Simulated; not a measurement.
# Magnetic state of GdSi2Ru2 from several starts, part 2 of 2

Does GdSi2Ru2 prefer parallel or opposed moments?

Plane-wave spin-polarised DFT; first run at LDA with U = 4.8 eV on Gd f; each input names its own settings.

So far, largest site moment (μB): step 2 (order 1, typed as ferro +) 7.08; step 3 (run 2 (antiferro q=(0,0,1/2) +−)) 7.07.

In doubt: couplings from runs with rigid moments are approximate, which bears on exchange couplings and what follows from them.

**4. Order 3, typed as antiferro q=(1/2,1/2,1/2) +−**

Level of this step: LDA with U = 4.8 eV on Gd f; plane-wave spin-polarised DFT, collinear, default PAW files, self-consistent single point.

A self-consistent run from these starting moments shows which magnetic state they lead to.

This order needs a doubled cell of 10 atoms.

This run holds the same structure in another cell (a 5.639 → 11.277 Å, b 5.639 → 9.607 Å, c 11.277 → 4.176 Å, α 136.5 → 90.0°, β 136.5 → 68.3°, γ 63.2 → 31.6°).

The input, input.yaml:

```yaml
crystal:
  lattice:
    - [-4.1761883606, 4.1761883606, 9.6071702324]
    - [0.0, 0.0, 9.6071702324]
    - [0.0, 4.1761883606, 0.0]
  atoms:
    - { symbol: Gd, position: [0.0, 0.0, 0.0], spin: 7.0 }
    - { symbol: Gd, position: [0.5, 0.0, 0.0], spin: -7.0 }
    - { symbol: Si, position: [0.0, 0.36649989, 0.0] }
    - { symbol: Si, position: [0.5, 0.36649989, 0.0] }
    - { symbol: Si, position: [0.0, 0.63350011, 0.0] }
    - { symbol: Si, position: [0.5, 0.63350011, 0.0] }
    - { symbol: Ru, position: [0.5, 0.75, 0.5] }
    - { symbol: Ru, position: [0.0, 0.75, 0.5] }
    - { symbol: Ru, position: [0.0, 0.25, 0.5] }
    - { symbol: Ru, position: [0.5, 0.25, 0.5] }
magnetization:
  spin_polarized: true
kpoints:
  mp_grid: { grid: [8, 16, 16] }
hamiltonian:
  xc: lda
  hubbard:
    sites: [{ species: Gd, l: f, u_eff: 4.8 }]
    projectors: ortho-atomic
scf:
  occupations: { method: fermi_dirac, width: 0.15 }
  lower_state_search: "off"
checkpoint:
  write: ground.run
  compress: false
  write_wavefunctions: false
  write_every: 100000
```

Command:

```bash
> dft run input.yaml --threads 4 --pin off --max-ram 8192MiB --backend cpu --events-out ev --progress --plain --runs-dir out
```

Numbers of over 12 decimals in the logs are rounded to 6 here.

Log:

```text
[...]
k-point 1 ↑: bands = [... 54 lower, 15.0123, 15.1161, 15.3211, 15.4782, 15.5935, 16.7877, 16.8382, 17.0086, ... 17 higher]
  k-point 2 ↑: bands = [... 54 lower, 14.8417, 14.8682, 14.9023, 15.1054, 15.3027, 16.9418, 16.9977, 17.0311, ... 17 higher]
  k-point 204 ↓: bands = [... 54 lower, 14.6854, 14.7135, 14.7527, 14.7527, 14.7551, 14.8192, 14.8192, 17.1874, ... 17 higher]
Occupation matrices written to <dir>
[key lines of the parts left out:]
SCF converged after 15 iterations (12 of them on 78 bands)
Magnetization: 0.0000 μB (58.0000 up, 58.0000 down)
Free energy (F): -43730.263595 eV
Fermi energy:    15.377141 eV
```

Elapsed: 2 min, on 4 threads of Arm Neoverse V2, shared host; peak memory 3.8 GiB; 7.7 min of CPU time.

Site moment by atom:

```tsv
atom	site moment (μB)
Gd1	7.06
Gd2	-7.06
Si3	0.01
Si4	-0.01
Si5	0.01
Si6	-0.01
Ru7	0.00
Ru8	0.00
Ru9	0.00
Ru10	0.00
```

The run ends antiferromagnetic, with moments up to 7.06 μB, 1.27 meV an atom above the first run in free energy.

**5. Start 4: antiferro q=(0,1/2,0) +−**

The cell is doubled to 10 atoms to hold this order.

This run holds the same structure in another cell (a 11.277 → 5.639 Å, b 9.607 → 11.277 Å, c 4.176 → 5.639 Å, α 90.0 → 136.5°, β 68.3 → 136.5°, γ 31.6 → 63.2°).

input.yaml, the sections that differ from step 4:

```yaml
crystal:
  lattice:
    - [-2.0880941803, 2.0880941803, 4.8035851162]
    - [4.1761883606, -4.1761883606, 9.6071702324]
    - [2.0880941803, 2.0880941803, -4.8035851162]
  atoms:
    - { symbol: Gd, position: [0.0, 0.0, 0.0], spin: 7.0 }
    - { symbol: Gd, position: [0.0, 0.5, 0.0], spin: -7.0 }
    - { symbol: Si, position: [0.36649989, 0.183249945, 0.0] }
    - { symbol: Si, position: [0.36649989, 0.683249945, 0.0] }
    - { symbol: Si, position: [0.63350011, 0.316750055, 0.0] }
    - { symbol: Si, position: [0.63350011, 0.816750055, 0.0] }
    - { symbol: Ru, position: [0.25, 0.375, 0.5] }
    - { symbol: Ru, position: [0.25, 0.875, 0.5] }
    - { symbol: Ru, position: [0.75, 0.125, 0.5] }
    - { symbol: Ru, position: [0.75, 0.625, 0.5] }
kpoints:
  mp_grid: { grid: [16, 8, 16] }
# magnetization, hamiltonian, scf, checkpoint: as in step 4
```

Log:

```text
band count auto-derived: 79, from the close of a first SCF at 78 (N_el = 116.0; filled up to band 58; 78 by the electrons, moments and atoms)
Engine: dft, aarch64-unknown-linux-gnu
Pseudopotentials: kind: paw
Pseudopotential: Gd, paw, valence charge 18, recommended cutoff 420 eV (normal), Gd.paw
Pseudopotential: Si, paw, valence charge 4, recommended cutoff 420 eV (normal), Si.paw
[...]
preconditioner: auto → Kerker (q_TF=auto, 2.566 Å⁻¹)  [metal: Δε(μ)=0.002 eV  Ē_g=9.555 eV  σ=0.150 eV  W_gap=0.00  n_scr=54 (ndim 8)  ℏωp=25.7 eV  f_vac=0.000  D(μ)=4.82/eV (n_scr^D=30)]
spin=Collinear: Kerker preconditioning applied to the charge; magnetization (m = ρ↑ − ρ↓) channel mixes plain (no charge-response kernel on spin).
[key lines of the parts left out:]
SCF converged after 14 iterations
Magnetization: 0.0000 μB (58.0000 up, 58.0000 down)
Free energy (F): -43730.270577 eV
Fermi energy:    15.376855 eV
```

Elapsed: 5 min, on 4 threads; peak memory 7.6 GiB.

The run was cut off at the time limit after its SCF loop had closed; no result of it is taken.

**6. Energies of the orders**

Lowest of the starts tried; no proof of the ground state. Ranking, by row:

```tsv
typed order	final state	order kept	energy over the lowest (meV an atom)	energy (meV a magnetic atom)	largest moment (μB)	net moment (μB a cell)	atoms
ferro +	ferromagnetic	yes	0	0	7.082	7.166	5
antiferro q=(0,0,1/2) +-	antiferromagnetic	yes	0.683	3.417	7.069	0	10
antiferro q=(1/2,1/2,1/2) +-	antiferromagnetic	yes	1.272	6.36	7.059	0	10
```

**7. Check by the couplings**

Couplings from a run on the lowest state (rigid moments), the nearest shells, then any above a tenth of the largest J:

```tsv
pair	distance (Å)	mean J (meV)	range within the shell (meV)
Gd–Gd	4.18	0.0226	0
Gd–Gd	5.64	0.381	0
Gd–Gd	5.91	-0.0338	0
Gd–Gd	8.17	0.0195	0
Gd–Gd	8.35	8.8e-4	0
Gd–Gd	9.34	-0.00822	0
Gd–Gd	9.61	0.0369	0
Gd–Gd	10.08	-0.00888	0
```

With E = −Σ J e·e over ordered pairs, summed pair by pair out to 11.68 Å, the orders cost (meV a magnetic atom):

```tsv
typed order	self-consistent	from the couplings
ferro +	0.0	0.0
antiferro q=(0,0,1/2) +-	3.4	3.3
antiferro q=(1/2,1/2,1/2) +-	6.4	6.3
```

**8. Results**

| Quantity | Value |
| --- | --- |
| lowest state found | ferromagnetic (typed ferro +) |
| largest site moment in that state | 7.08 μB |
| net moment a cell in that state | 7.17 μB |
| next state | antiferromagnetic, 3.42 meV a magnetic atom higher |

Of the runs that finished, the ferromagnetic state from the start «ferro +» lies lowest, with moments up to 7.08 μB, 3.4 meV a magnetic atom below the next, an antiferromagnetic state. The moments on Gd change by no more than 1 % between the orders, so they keep their size. A coupling run on the lowest state with moments reads a negative rotation (-0.20 meV a cell at q = (0.06, -0.06, 0.11) of its cell, a point of a coarse mesh), so another order, collinear or not, may lie lower; for orders in the ranking the self-consistent energies outweigh this reading. The couplings rank the orders as the self-consistent runs do; the largest miss is 0.154 meV, on an order at 3.42 meV. Not in the ranking, since the run did not finish: «antiferro q=(0,1/2,0) +−». These are free energies at a smearing of 0.15 eV; extrapolated to zero width the step to the next state is 4.70 meV a magnetic atom.

**Limits.** Only free energies at a smearing of 0.15 eV are compared; with states at the Fermi level the differences shift at zero width. Only 3 distinct collinear end states were compared; further patterns, canted and longer-period orders are not in the ranking. Computed site moments are spin alone, and a bulk measurement is set against the net moment of the parallel state; measured ones hold the orbital part as well. The cell is a computed entry of a database, at its computed volume; whether it is the phase that this substance takes at low temperature was not checked, so the results belong to this structure alone. The program's own search for lower states was off in the run that this rests on. The 4f shell is half filled, so it carries no orbital moment to first order.

Computed beside measured:

| quantity | measured | LDA with U = 4.8 eV on Gd f |
| --- | --- | --- |
| moment (net of the parallel state, a Gd) (μB) | 7 | 7.17 (+2.4 %) |

Measured values from arxiv:2212.12280 (2023).

How well it matches: The moment is off by +2.4 %. No cell relaxation is part of this session.

[Logs and program files are shortened in this print: banners, set-up blocks, solver, clock and traceback lines can be left out without a mark of their own.]

[Logs are printed without paths, hosts, clocks, repeated set-up lines and the standing remarks that a program may print on its own settings, such as how far it seeks lower states.]

[Hosts, paths, dates, database ids (printed as entryN), source tags and the programs' standing remarks are cut or masked in the printed files.]

[Where a cell is said to come from a database of computed structures, the database is the Materials Project.]
